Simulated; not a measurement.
# V_O (site 2) in NbInO4 (P2/c), charge 0, part 2 of 2

Wanted: the geometry of V_O (site 2) at charge 0 in NbInO4 (P2/c), and the states that it brings. We take a cell of 24 host atoms with 1 O taken out.

Plane-wave PAW DFT, PBEsol; relaxation and single points of a defect supercell.

So far: Set-up; Geometry, PBEsol.

**3. Single point on the relaxed structure**

Level of this step: plane-wave PAW DFT, PBEsol; single point of a neutral defect supercell on the structure relaxed with PBEsol; PAW set soft_1.

The relaxed structure is kept and the sampling changed to a 2×2×2 shifted mesh. This run also reports how far each state near the gap is spread.

The sampling is now a 2×2×2 shifted mesh.

File q0.point/input.yaml:

```yaml
crystal:
  checkpoint: "../q0.relax.run"
  host: checkpoint
basis:
  ecutwfc: 420
  xc_grid: 2
hamiltonian:
  xc: pbesol
  pseudopotentials: { kind: paw, paw: { folder: soft_1 }, xc_functional: pbe }
kpoints:
  mp_grid: { grid: [2, 2, 2], shift: [0.5, 0.5, 0.5] }
scf:
  occupations: { method: fermi_dirac, width: 0.01 }
  max_iter: 100
output:
  forces: true
  eigenvalues: true
  charged_corrections:
    epsilon: [[5.36, 0.0, 0.09], [0.0, 5.11, 0.0], [0.09, 0.0, 5.57]]
    static_epsilon: [[21.05, 0.0, 3.55], [0.0, 17.26, 0.0], [3.55, 0.0, 24.45]]
    defect_position: [0.130272, 0.770561, 0.48899]
  eigenstates: { localisation: true }
  populations: true
  band_densities: [{ bands: [v1, v1] }, { bands: [c1, c1] }]
  write_density: true
  write_potential: true
  volumetric_format: npy
  elf: true
checkpoint:
  read: "../q0.relax.run"
  write: "../q0.point.run"
  compress: false
  write_wavefunctions: false
  write_every: 100000
```

On the command line:

```sh
dft run input.yaml --threads 4 --pin off --max-ram 15073MiB --backend cpu --events-out ev --progress --plain --runs-dir out
```

Numbers of over 12 decimals in the logs are rounded to 6 here.

Output:

```text
[...]
crystal.checkpoint: the structure is that of <dir>, a `relax` run, at its step 17: its result, under pbesol at a charge of 0 e; 23 atoms read, 0 with a starting moment; crystal.structure_sha256 for this input is
[...]
Crystal: 23 atoms, lattice volume = 289.109 Å³
Basis set: ecut = 420 eV, 5665 PW (Γ), exchange–correlation on 108×96×108 points (8 copies of the dense FFT grid, shifted against one another)
Bands: 120, of which v1, the nominal top of the filled ones, is band 97 counted from 1 (96 counted from 0)
Symmetry: 1 space group operations
[...]
k-points: 4 of 8 (time reversal used)
[...]
SCF iter   9: F=-48508.716552 eV  HF=-48508.716552 eV  |F-HF|=2.84e-9  |Δ(HF+E_count)|=   4.51e-8  Δρ=2.01e-6  dr2=1.31e-8  ethr=5.15e-11  ⟨swp⟩=6.0  Hψ=3080  notcnv=0
SCF 1 converged in 9 iterations: F = -48508.716552 eV  dr2 = 1.31e-8
[...]
SCF converged after 9 iterations
Free energy (F): -48508.716552 eV
[...]
Internal energy: -48508.716552 eV  (E = F + TS)
E sigma→0 (E₀):  -48508.716552 eV
Fermi energy:    11.020355 eV
[...]
--- Forces (eV/Å), atoms counted from 1 ---
  atom   1  Nb     0.66960587     0.14308685     0.16492938
  atom   2  Nb    -0.07206156     0.44833828     0.05338803
  [... 3 atoms left out ...]
  atom   6  In    -0.01504853     0.04668933    -0.00625774
  atom   7  In    -0.03227965     0.14665970    -0.06070952
  [... 1 atom left out ...]
  atom   9  O     -0.09307964    -0.04105558    -0.09116271
  atom  10  O     -0.03382752    -0.09817846     0.01833446
  [... 2 atoms left out ...]
  atom  13  O     -0.07645656     0.08408882    -0.01711424
  atom  14  O      0.11318580     0.07169264     0.12981337
  [... 1 atom left out ...]
  atom  16  O     -0.39929712    -0.20595627    -0.23129367
  [... 2 atoms left out ...]
  atom  19  O     -0.30107626    -0.17968686    -0.04755728
  [... 2 atoms left out ...]
  atom  22  O      0.08234229     0.27219227    -0.06297947
  [... 1 atom left out ...]
  max |Σ_I F_I| component: 5.94e-5 eV/Å
--- Band table (eV) ---
[...]
[... further k-points left out ...]
--- Löwdin populations: 23 sites ---
  site symbol       q [e]
     0     Nb     11.5228
     1     Nb     11.4356
  [... 3 atoms left out ...]
     5     In     12.0884
     6     In     12.3498
  [... 1 atom left out ...]
     8      O      6.5812
     9      O      6.6134
  [... 2 atoms left out ...]
    12      O      6.5343
    13      O      6.5962
  [... 1 atom left out ...]
    15      O      6.6505
  [... 2 atoms left out ...]
    18      O      6.6239
  [... 2 atoms left out ...]
    21      O      6.6744
  [... 1 atom left out ...]
  spilling = 0.004457 (of n_electrons = 194.000000)
--- Band densities, each state counted as filled ---
  window                                       electrons  max residual (eV)  cut levels
  bands: [v1, v1]                               2.000000             2.4e-9           0
  bands: [c1, c1]                               2.000000             5.2e-5           0
```

Wall time 10 s (4 threads of Arm Neoverse V1, shared host); peak memory 0.94 GiB; 39 s of CPU time.

Under PBEsol at a 2×2×2 shifted mesh the largest force component on this structure is 0.67 eV/Å, so it isn't at rest in these settings.

From eigenstates.tsv, first k-point; energies on the run's zero. The participation number counts the atoms that a state is spread over, of 23; bands count from 0.

| spin | band | energy (eV) | occupation | participation | largest share on | share |
| --- | --- | --- | --- | --- | --- | --- |
| both | 91 | 7.988 | 2.00 | 14.4 | O14 | 0.10 |
| both | 92 | 8.107 | 2.00 | 12.0 | O22 | 0.13 |
| both | 93 | 8.133 | 2.00 | 11.8 | O12 | 0.19 |
| both | 94 | 8.200 | 2.00 | 13.7 | O10 | 0.12 |
| both | 95 | 8.315 | 2.00 | 9.4 | O18 | 0.19 |
| both | 96 | 9.742 | 2.00 | 8.5 | In7 | 0.28 |
| both | 97 | 12.119 | 0.00 | 11.4 | Nb1 | 0.17 |
| both | 98 | 12.347 | 0.00 | 6.3 | Nb1 | 0.34 |
| both | 99 | 12.402 | 0.00 | 8.1 | Nb3 | 0.27 |
| both | 100 | 12.552 | 0.00 | 11.3 | Nb2 | 0.18 |
| both | 101 | 12.671 | 0.00 | 11.5 | Nb3 | 0.19 |

Under PBEsol at the first k-point of a 2×2×2 shifted mesh, the highest filled state is spread over 9 of 23 atoms, and the lowest empty one, 2.38 eV above it, is spread over 11 of 23 atoms.

Valence electrons by atom (Löwdin), nearest atoms first, with the excess over far atoms of the same element, which can also hold differences between inequivalent host sites (the log counts sites from 0):

| atom | distance from the centre (Å) | electrons | excess |
| --- | --- | --- | --- |
| In7 | 1.57 | 12.350 | 0.475 |
| In6 | 2.02 | 12.088 | 0.214 |
| Nb1 | 2.23 | 11.523 | 0.075 |
| O22 | 2.65 | 6.674 | 0.075 |
| O16 | 2.80 | 6.651 | 0.051 |
| O19 | 2.81 | 6.624 | 0.024 |
| O13 | 2.84 | 6.534 | -0.065 |
| O10 | 2.84 | 6.613 | 0.014 |

Smooth density of the highest filled band in the ab plane at fractional z = 0.489, through the centre, with atoms of Nb and In and O within 0.45 Å of it.

Values in Å⁻³, 10 rows by 16 columns, each cell a mean:
```
 0.11  0.13  0.05 -0.01  0.01  0.00  0.00  0.00  0.00  0.00  0.00  0.00  0.01  0.02  0.03  0.05
 0.09  0.13  0.12  0.07  0.04  0.02  0.00  0.00  0.00  0.00  0.00  0.00  0.00  0.01  0.02  0.04
 0.03  0.06  0.09  0.09  0.06  0.03  0.00  0.00  0.00  0.00  0.00  0.00  0.00  0.00  0.00  0.01
 0.01  0.02  0.03  0.05  0.04  0.01  0.00  0.00  0.00  0.00  0.01  0.01  0.00  0.00  0.00  0.00
 0.00  0.00  0.01  0.01  0.01  0.00  0.00  0.00  0.00  0.00  0.01  0.02  0.01  0.00  0.00  0.00
 0.00  0.00  0.00  0.00  0.01  0.02  0.01  0.00  0.00  0.00  0.00  0.01  0.02  0.00  0.00  0.00
 0.00  0.00  0.00  0.00  0.00  0.01  0.01  0.01  0.00  0.00  0.00  0.01  0.04  0.03  0.00  0.00
 0.00  0.00  0.00  0.00  0.00  0.00  0.00  0.00  0.00  0.00  0.00  0.00  0.01  0.11  0.11  0.01
 0.01  0.01  0.01  0.00  0.00  0.00  0.00  0.00  0.00  0.00  0.00  0.00  0.00  0.02  0.04  0.01
 0.05  0.06  0.03  0.01  0.00  0.00  0.00  0.00  0.00  0.00  0.00  0.00  0.01  0.02  0.02  0.03
```
Columns run along a (7.7 Å), rows up along b (7.0 Å). Atoms in or near the plane, at fractional coordinates: Nb at (0.32, 0.41), Nb at (0.72, 0.55), In at (0.82, 0.95), In at (0.22, 0.93), O at (0.82, 0.25).

Smooth density of the lowest empty band in the ab plane at fractional z = 0.489, through the centre, with atoms of Nb and In and O within 0.45 Å of it.

Ten steps, logarithmic in the rise over the least value, from '0' (-0.47 × 1e-2 Å⁻³) to '9' (9.03 × 1e-2 Å⁻³), each cell a mean:
```
4455036654444456651455
5445414554444445665456
5444444554444444566666
6544445554444444445666
6554444444444445444556
5555444444456656654445
4555554444567877865444
4455655554457998875434
4445666765446898876543
3445567986545799887644
3344557986544578767654
3344456788644456546654
3344455699864444445544
4444445578864433456644
4444444456654444457754
5555544444444444445554
5566655443344455555444
4566666544444556656544
4565566544444456645654
```
Columns run along a (7.7 Å), rows up along b (7.0 Å). Atoms in or near the plane, at fractional coordinates: Nb at (0.32, 0.41), Nb at (0.72, 0.55), In at (0.82, 0.95), In at (0.22, 0.93), O at (0.82, 0.25).

Electrostatic potential energy in the ab plane at fractional z = 0.489, through the centre, with atoms of Nb and In and O within 0.45 Å of it. With pseudopotentials it is smooth inside the atoms' cores, unlike the true potential.

Values in eV, 10 rows by 16 columns, each cell a mean:
```
  8  -1 -23 -27 -26  -9  10  14  15  15  13   2 -19 -27 -26 -10
  9  11   0 -17 -22 -13   6  12  12  13  13  12   5  -7 -14  -5
 12  13  13   9   5   6  10  12  10   5   3   7  10  10  10  10
 14  13  11   8   7   9  12  12   7 -15 -37 -33 -11   6  12  14
 15  14   8  -6 -22 -19  -1  10  10  -7 -41 -50 -44 -10  10  15
 15  14   7  -8 -41 -50 -39  -5   9  10  -3 -24 -29 -10   8  13
 15  15   7   0 -10 -33 -38 -15   6  12  13   9  -9 -14   5  14
 15  14  14  13  12   7   2   4   9  12  13  12  -2 -25 -18  10
 12   9   7   9  12  14  14  13  13  12  11   5   1   0   2  11
  9  -4 -20 -19  -6   9  14  15  15  14  10  -7 -23 -23 -11   6
```
Columns run along a (7.7 Å; values clipped at the 3rd and 97th percentile), rows up along b (7.0 Å). Atoms in or near the plane, at fractional coordinates: Nb at (0.32, 0.41), Nb at (0.72, 0.55), In at (0.82, 0.95), In at (0.22, 0.93), O at (0.82, 0.25).

**4. Single point**

The energy is taken again at a 2×2×2 shifted mesh, on the same structure.

File q0.s4/input.yaml:

```yaml
crystal:
  checkpoint: "../q0.relax.run"
  host: checkpoint
basis:
  ecutwfc: 420
  xc_grid: 2
hamiltonian:
  xc: pbesol
  pseudopotentials: { kind: paw, paw: { folder: soft_1 }, xc_functional: pbe }
kpoints:
  mp_grid: { grid: [2, 2, 2], shift: [0.5, 0.5, 0.5] }
scf:
  occupations: { method: fermi_dirac, width: 0.01 }
  max_iter: 100
  eigensolver: { kind: davidson }
output:
  forces: true
  eigenvalues: true
  charged_corrections:
    epsilon: [[5.36, 0.0, 0.09], [0.0, 5.11, 0.0], [0.09, 0.0, 5.57]]
    static_epsilon: [[21.05, 0.0, 3.55], [0.0, 17.26, 0.0], [3.55, 0.0, 24.45]]
    defect_position: [0.130272, 0.770561, 0.48899]
checkpoint:
  write: "../q0.s4.run"
  compress: false
  write_wavefunctions: false
  write_every: 100000
```

Output:

```text
[...]
Crystal: 23 atoms, lattice volume = 289.109 Å³
Basis set: ecut = 420 eV, 5665 PW (Γ), exchange–correlation on 108×96×108 points (8 copies of the dense FFT grid, shifted against one another)
Bands: 120, of which v1, the nominal top of the filled ones, is band 97 counted from 1 (96 counted from 0)
Symmetry: 1 space group operations
[...]
k-points: 4 of 8 (time reversal used)
[...]
SCF iter   1: F=—  HF=-48512.276266 eV  |F-HF|=—  |Δ(HF+E_count)|=         —  Δρ=7.60e-2  dr2=1.77e1  ethr=1.00e-1  ⟨swp⟩=4.0  Hψ=1392  notcnv=0
[...]
SCF iter   5: F=—  HF=-48508.716084 eV  |F-HF|=—  |Δ(HF+E_count)|=   3.38e-3  Δρ=7.56e-4  dr2=2.60e-3  ethr=1.01e-5  ⟨swp⟩=6.5  Hψ=1098  notcnv=0  defer=3
[...]
Internal energy: -48508.716552 eV  (E = F + TS)
E sigma→0 (E₀):  -48508.716552 eV
Fermi energy:    11.020355 eV
[...]
--- Forces (eV/Å), atoms counted from 1 ---
  atom   1  Nb     0.66964837     0.14308454     0.16495626
  atom   2  Nb    -0.07204956     0.44835674     0.05339427
  [... 3 atoms left out ...]
  atom   6  In    -0.01506569     0.04672970    -0.00623642
  atom   7  In    -0.03230844     0.14662488    -0.06081172
  [... 1 atom left out ...]
  atom   9  O     -0.09306162    -0.04102796    -0.09114824
  atom  10  O     -0.03380727    -0.09815561     0.01834035
  [... 2 atoms left out ...]
  atom  13  O     -0.07646334     0.08407204    -0.01712569
  atom  14  O      0.11317032     0.07166959     0.12978360
  [... 1 atom left out ...]
  atom  16  O     -0.39928893    -0.20596321    -0.23130974
  [... 2 atoms left out ...]
  atom  19  O     -0.30107616    -0.17970075    -0.04754236
  [... 2 atoms left out ...]
  atom  22  O      0.08234021     0.27220255    -0.06299759
  [... 1 atom left out ...]
  max |Σ_I F_I| component: 5.74e-5 eV/Å
--- Band table (eV) ---
[...]
[... further k-points left out ...]
[key lines of the parts left out:]
SCF converged after 10 iterations
Free energy (F): -48508.716552 eV
```

The job ended after 11 s (4 threads; peak memory 1 GiB; 42 s of CPU time).

Under PBEsol at a 2×2×2 shifted mesh the largest force component on this structure is 0.67 eV/Å, so it isn't at rest in these settings. Filled and empty levels lie 1.89 eV apart.

**5. Single point on the relaxed structure**

The energy is taken again at a 2×2×2 shifted mesh, on the same structure.

q0.s5/input.yaml, as its differences from q0.s4/input.yaml of step 4:

```diff
@@ -14,3 +14,3 @@
   max_iter: 100
-  eigensolver: { kind: davidson }
+  mixing: { algorithm: broyden }
 output:
@@ -23,3 +23,3 @@
 checkpoint:
-  write: "../q0.s4.run"
+  write: "../q0.s5.run"
   compress: false
```

Output:

```text
[...]
Crystal: 23 atoms, lattice volume = 289.109 Å³
Basis set: ecut = 420 eV, 5665 PW (Γ), exchange–correlation on 108×96×108 points (8 copies of the dense FFT grid, shifted against one another)
Bands: 120, of which v1, the nominal top of the filled ones, is band 97 counted from 1 (96 counted from 0)
Symmetry: 1 space group operations
[...]
k-points: 4 of 8 (time reversal used)
[...]
SCF iter   1: F=—  HF=-48512.669454 eV  |F-HF|=—  |Δ(HF+E_count)|=         —  Δρ=7.60e-2  dr2=1.76e1  ethr=3.10e-3  ⟨swp⟩=6.0  Hψ=1745  notcnv=0  defer=6
[...]
SCF iter  12: F=-48508.716552 eV  HF=-48508.716552 eV  |F-HF|=3.33e-8  |Δ(HF+E_count)|=   1.29e-7  Δρ=4.81e-6  dr2=5.72e-8  ethr=5.15e-11  ⟨swp⟩=11.0  Hψ=1805  notcnv=0
SCF 1 converged in 12 iterations: F = -48508.716552 eV  dr2 = 5.72e-8
[...]
SCF converged after 12 iterations
Stability not checked: this state was not tested for a lower state beside it, because the mixer in use, unlike msr1, does not test its closes by its own steps (another_mixer; see scf.mixing.algorithm and scf.lower_state_search)
Free energy (F): -48508.716552 eV
[...]
Internal energy: -48508.716552 eV  (E = F + TS)
E sigma→0 (E₀):  -48508.716552 eV
Fermi energy:    11.020344 eV
[...]
--- Forces (eV/Å), atoms counted from 1 ---
  atom   1  Nb     0.66966005     0.14310927     0.16495382
  atom   2  Nb    -0.07204307     0.44835685     0.05340739
  [... 3 atoms left out ...]
  atom   6  In    -0.01503766     0.04670874    -0.00621893
  atom   7  In    -0.03226829     0.14664205    -0.06074194
  [... 1 atom left out ...]
  atom   9  O     -0.09304316    -0.04100024    -0.09113916
  atom  10  O     -0.03378809    -0.09815551     0.01836153
  [... 2 atoms left out ...]
  atom  13  O     -0.07646109     0.08407149    -0.01712554
  atom  14  O      0.11317623     0.07167347     0.12979329
  [... 1 atom left out ...]
  atom  16  O     -0.39927772    -0.20596510    -0.23130314
  [... 2 atoms left out ...]
  atom  19  O     -0.30106687    -0.17970282    -0.04753309
  [... 2 atoms left out ...]
  atom  22  O      0.08235257     0.27220411    -0.06298469
  [... 1 atom left out ...]
  max |Σ_I F_I| component: 9.22e-5 eV/Å
--- Band table (eV) ---
[...]
[... further k-points left out ...]
```

Wall time 8.3 s (4 threads); peak memory 0.92 GiB; 32 s of CPU time.

Under PBEsol at a 2×2×2 shifted mesh the largest force component on this structure is 0.67 eV/Å, so it isn't at rest in these settings. Filled and empty levels lie 1.89 eV apart.

**6. A series in threads**

q0.s0/input.yaml, as its differences from q0.s5/input.yaml of step 5:

```diff
@@ -14,3 +14,2 @@
   max_iter: 100
-  mixing: { algorithm: broyden }
 output:
@@ -23,3 +22,3 @@
 checkpoint:
-  write: "../q0.s5.run"
+  write: "../q0.s0.run"
   compress: false
```

Single points on the same structure, on Arm Neoverse V1, shared host:

| setting | threads | energy less the last (eV) | largest force (eV/Å) | SCF cycles | time | peak memory (GiB) |
| --- | --- | --- | --- | --- | --- | --- |
| 1 | 1 | 0.0000 | 0.670 | 9 | 28 s | 0.57 |
| 2 | 2 | 0.0000 | 0.670 | 9 | 14 s | 0.69 |
| 4 | 4 | 0.0000 | 0.670 | 9 | 7.5 s | 0.92 |
| 8 | 4 | 0.0000 | 0.670 | 9 | 7.5 s | 0.92 |

From the caveats of place-levels on the PBEsol run of this state at a 2×2×2 shifted mesh, each cut to its opening words:

- charge 0: its alignment with the host at atomic sites is doubtful: the cell is too small to show whether the defect's potential has decayed: take a larger one

**7. What came out**

| Item | Value |
| --- | --- |
| charge | 0 |
| total moment | none, the run has no spin polarisation |
| energy gained in the first finished relaxation of this state as set up | 1.48 eV, from the randomly displaced start |
| largest displacement from the ideal sites | 0.65 Å |
| atoms nearest to the centre | In 1.57, In 2.02, Nb 2.23, O 2.65, O 2.80, O 2.81, O 2.84, O 2.84 Å |
| highest filled state at the first k-point | spread over 9 of 23 atoms |
| lowest empty state at the first k-point | 2.38 eV above it, spread over 11 of 23 atoms |

What this shows: At charge 0 the cell relaxes by 1.48 eV from its start (a figure that depends in part on that start) in its first finished relaxation; after the last one (PBEsol) atoms stand up to 0.65 Å from the ideal sites; at the first k-point the highest filled state is spread over 9 of 23 atoms and the lowest empty one lies 2.38 eV above it. place-levels (PBEsol) holds charge 0 at 0 μB, and puts (+1/0) at 1.91 eV and (0/−1) at 3.35 eV (with band filling) above the valence top, with a gap of 3.14 eV. The energy fell by 1.478 eV from the randomly displaced start; against the sites as typed, In7 ends farthest off, by 0.65 Å, once the mean shift is taken out. Under PBEsol at a 2×2×2 shifted mesh the largest force component on this structure is 0.67 eV/Å, so it isn't at rest in these settings. Limits: the images are only 7.0 Å apart; PBEsol makes the gap too small and tends to spread out bound carriers; spin–orbit coupling, which can matter with heavy atoms, is left out; force components of up to 0.67 eV/Å remain in a run at the final settings.

[Logs are printed without paths, hosts, clocks, repeated set-up lines and the standing remarks that a program may print on its own settings, such as how far it seeks lower states.]

[Hosts, paths, dates, database ids (printed as entryN), source tags and the programs' standing remarks are cut or masked in the printed files.]

[A defect's name tells the site on which it was built; relaxed atoms can leave that site.]

[For some hosts the program warned that the k-mesh of the response run may be too coarse for force constants and the static dielectric constant; such warnings are not shown here.]
